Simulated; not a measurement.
# Ta2CS2 (model structure) sheet: optical absorption, part 2 of 2

Wanted: the polarisability per area and the absorbance of a Ta2CS2 (model structure) sheet. The structure is a model built here, which may or may not match a known phase.

DFT, PBE, plane-wave PAW, default files, scalar-relativistic, independent-particle optical response without local fields.

So far. Step 3 (Ground state and bands): There are states at the Fermi level within the smearing, so the occupations stay smeared and the carriers get a Drude term.

### 4. Spectrum

With the density converged, the vertical transitions are summed over the zone.

This step: DFT, PBE, plane-wave PAW, default files, scalar-relativistic, independent-particle optical response without local fields.

Contents of input.yaml:

```yaml
crystal:
  lattice:
    - [3.2879978824, -2.8e-09, 0.0]
    - [1.6439989436, 2.8474896923, 0.0]
    - [0.0, 0.0, 20.62]
  atoms:
    - { symbol: Ta, position: [0.3333333333, 0.3333333333, 0.4426178316] }
    - { symbol: Ta, position: [0.6666666667, 0.6666666667, 0.5573821684] }
    - { symbol: S, position: [0.3333333333, 0.3333333333, 0.6361658666] }
    - { symbol: S, position: [0.6666666667, 0.6666666667, 0.3638341334] }
    - { symbol: C, position: [0.0, 0.0, 0.5] }
kpoints:
  mp_grid: { grid: [12, 12, 1] }
scf:
  occupations: { method: fermi_dirac, width: 0.05 }
hamiltonian:
  xc: pbe
  pseudopotentials: { kind: paw }
output:
  optics:
    e_range: [0, 20]
    de: 0.05
    sigma: 0.05
    drude_damping: 0.05
    nscf_kmesh: { grid: [18, 18, 1] }
    bands: { spectra_wanted_up_to: 20 }
```

Command:

```
$ dft run input.yaml --threads 4 --pin off --max-ram 8192MiB --backend cpu --events-out ev --progress --plain --runs-dir out
```

Numbers of over 12 decimals in the logs are rounded to 6 here.

Log:

```text
[...]
Crystal: 5 atoms, lattice volume = 193.056 Å³
Basis set: ecut = 420 eV, 3837 PW (Γ)
Bands: 26, of which v1, the nominal top of the filled ones, is band 21 counted from 1 (20 counted from 0)
Symmetry: 12 space group operations
[...]
k-points: 19 of 144
[...]
SCF iter   1: F=—  HF=-21924.300535 eV  |F-HF|=—  |Δ(HF+E_count)|=         —  Δρ=2.76e-3  dr2=1.08e-1  ethr=1.77e-3  ⟨swp⟩=9.1  Hψ=2974  notcnv=0
[...]
SCF iter   9: F=-21924.290390 eV  HF=-21924.290390 eV  |F-HF|=3.64e-11  |Δ(HF+E_count)|=  8.00e-11  Δρ=4.97e-8  dr2=4.50e-12  ethr=1.00e-12  ⟨swp⟩=4.6  Hψ=2047  notcnv=0
SCF 1 converged in 9 iterations: F = -21924.290390 eV  dr2 = 4.50e-12
[...]
WARN: output.optics: on 5 of the rows wanted, those up to 20.000 eV, the energy-loss function is not bounded in the bands left out, and is left empty along some axis. In full: what the bands over the 99 summed would add to eps1, eps2 and the energy-loss function is held between a lower and an upper bound (6 Lanczos steps). eps1, eps2 and their loss function (loss_summed_bands) are given on every row as the summed ban [...]
SCF converged after 9 iterations
Free energy (F): -21924.290390 eV
[...]
Internal energy: -21924.274307 eV  (E = F + TS)
E sigma→0 (E₀):  -21924.282348 eV
Entropy (-TS):   -0.016083 eV (-3.217 meV/atom)
Fermi energy:    2.185852 eV
[...]
--- Band table (eV; the first three rows and the last of 19) ---
  k-point 0: bands = [... 17 lower, 0.0952, 1.4446, 1.4446, 1.9004, 1.9004, 2.1367, 4.0085, 4.0085, ... 1 higher]
  k-point 1: bands = [... 17 lower, 0.3418, 0.7488, 0.9676, 1.6706, 2.3084, 2.5936, 3.9851, 4.1755, ... 1 higher]
  k-point 2: bands = [... 17 lower, -0.0568, 0.3783, 0.5663, 1.1365, 2.6637, 3.0538, 4.0423, 4.6945, ... 1 higher]
  k-point 18: bands = [... 17 lower, -1.5472, -1.2671, -1.2671, 3.0225, 3.0225, 3.1204, 5.1861, 5.1861, ... 1 higher]
```

Run time: 19 s. Hardware: 4 threads of AMD EPYC 9R45, shared host; peak memory 1.5 GiB.

Read-outs, printed or worked out from the files:

- strongest absorbance peak: 7.822 eV
- peak absorbance: 26.99 %
- bands summed: 99
- spectra valid up to: 27.66 eV
- program's estimate of the k-sum error in Im epsilon: 0.29 %
- electrons in the f-sum: 36.88

The absorbance of the free sheet, E ∥ x or y has structure finer than the step of the table below, so its rows give means over 0.5 eV, whole bins alone (the curve runs from 0.3 to 20 eV). Peaks (eV: height): 4.30: 25.2, 4.70: 24.4, 6.55: 23.1, 7.80: 26.7, 8.15: 25.2, 9.70: 20.3, 10.45: 18.4.

Table of absorbance of the free sheet, E ∥ x or y by photon energy; means over each step:

photon energy (eV), absorbance of the free sheet, E ∥ x or y (%) and a bar:
```
      1.0        4.1 ###
      1.5        2.0 
      2.0        2.9 #
      2.5        5.6 #####
      3.0        9.6 ###########
      3.5        8.5 #########
      4.0       14.4 #################
      4.5       23.3 ##############################
      5.0       20.4 ##########################
      5.5       18.5 #######################
      6.0       16.9 #####################
      6.5       18.0 ######################
      7.0       13.9 #################
      7.5       18.6 #######################
      8.0       23.6 ##############################
      8.5       20.5 ##########################
      9.0       14.8 ##################
      9.5       16.8 #####################
     10.0       16.4 ####################
     10.5       17.2 #####################
     11.0       15.8 ###################
     11.5       12.2 ##############
     12.0       12.7 ###############
     12.5       12.6 ###############
     13.0       11.3 #############
     13.5       10.5 ############
     14.0       11.4 #############
     14.5       10.9 ############
     15.0        9.7 ###########
     15.5        8.8 #########
     16.0        7.3 #######
     16.5        5.6 #####
     17.0        4.4 ###
     17.5        4.5 ###
     18.0        4.7 ####
     18.5        4.4 ###
     19.0        3.9 ###
     19.5        3.4 ##
```

Table of Im polarisability per area, E ∥ x or y by photon energy; read off at these points:

| photon energy (eV) | Im polarisability per area, E ∥ x or y (Å) |
| --- | --- |
| 0.50 | 56.6 |
| 1.00 | 6.1 |
| 1.50 | 2.03 |
| 2.00 | 2.13 |
| 2.50 | 3.58 |
| 3.00 | 5.58 |
| 3.50 | 3.77 |
| 4.00 | 6.87 |
| 4.30 | 12.7 |
| 4.50 | 10.0 |
| 5.00 | 7.67 |
| 5.50 | 6.17 |
| 6.00 | 5.72 |
| 6.50 | 6.26 |
| 7.00 | 3.52 |
| 7.50 | 5.25 |
| 8.00 | 4.72 |
| 8.50 | 4.92 |
| 9.00 | 2.84 |
| 9.50 | 3.36 |
| 10.00 | 3.41 |
| 10.50 | 3.29 |
| 11.00 | 2.68 |
| 11.50 | 1.78 |
| 12.00 | 2.10 |
| 12.50 | 1.71 |
| 13.00 | 1.52 |
| 13.50 | 1.33 |
| 14.00 | 1.45 |
| 14.50 | 1.46 |
| 15.00 | 1.12 |
| 15.50 | 1.03 |
| 16.00 | 0.751 |
| 16.50 | 0.543 |
| 17.00 | 0.437 |
| 17.50 | 0.405 |
| 18.00 | 0.407 |
| 18.50 | 0.428 |
| 19.00 | 0.353 |
| 19.50 | 0.280 |
| 20.00 | 0.251 |

Re polarisability per area, E ∥ x or y against photon energy:

| photon energy (eV) | Re polarisability per area, E ∥ x or y (Å) |
| --- | --- |
| 1 | -21.9 |
| 2 | 1.35 |
| 3 | 4.63 |
| 4 | 8.63 |
| 5 | -0.427 |
| 6 | -0.845 |
| 7 | -0.329 |
| 8 | -1.42 |
| 9 | -2.30 |
| 10 | -1.93 |
| 11 | -2.01 |
| 12 | -1.92 |
| 13 | -1.73 |
| 14 | -1.47 |
| 15 | -1.71 |
| 16 | -1.54 |
| 17 | -1.29 |
| 18 | -1.03 |
| 19 | -0.983 |
| 20 | -0.833 |

### 5. Summary of results

```
gap on the path           : 0 eV
strongest absorbance peak : 7.82 eV
peak absorbance           : 27.0 %
```

At this level (PBE, independent particles) the Ta2CS2 sheet is metallic or nearly so and absorbs 5.1 % of green light at normal incidence. In the base run the highest peak of the absorbance, the carriers’ rise at the lowest energies apart, is 27.0 % of normally incident light, at 7.82 eV (E ∥ x, up to 20 eV). The carriers' damping of 0.05 eV is typed, not computed; it shapes the response at the lowest energies. The run has no spin polarisation; magnetic order or correlation, untested here, could change the spectrum. Spin-orbit coupling is left out although heavy atoms are present. In the base run the cell is 20.6 Å high, and the in-plane polarisability is (ε − 1) times that height over 4π; a run in another cell uses its own height. The Fermi-Dirac width of 0.05 eV acts as an electron temperature of 580 K in the carriers' term.

[Logs are printed without paths, hosts, clocks, repeated set-up lines and the standing remarks that a program may print on its own settings, such as how far it seeks lower states.]

[Hosts, paths, dates, database ids (printed as entryN), source tags and the programs' standing remarks are cut or masked in the printed files.]
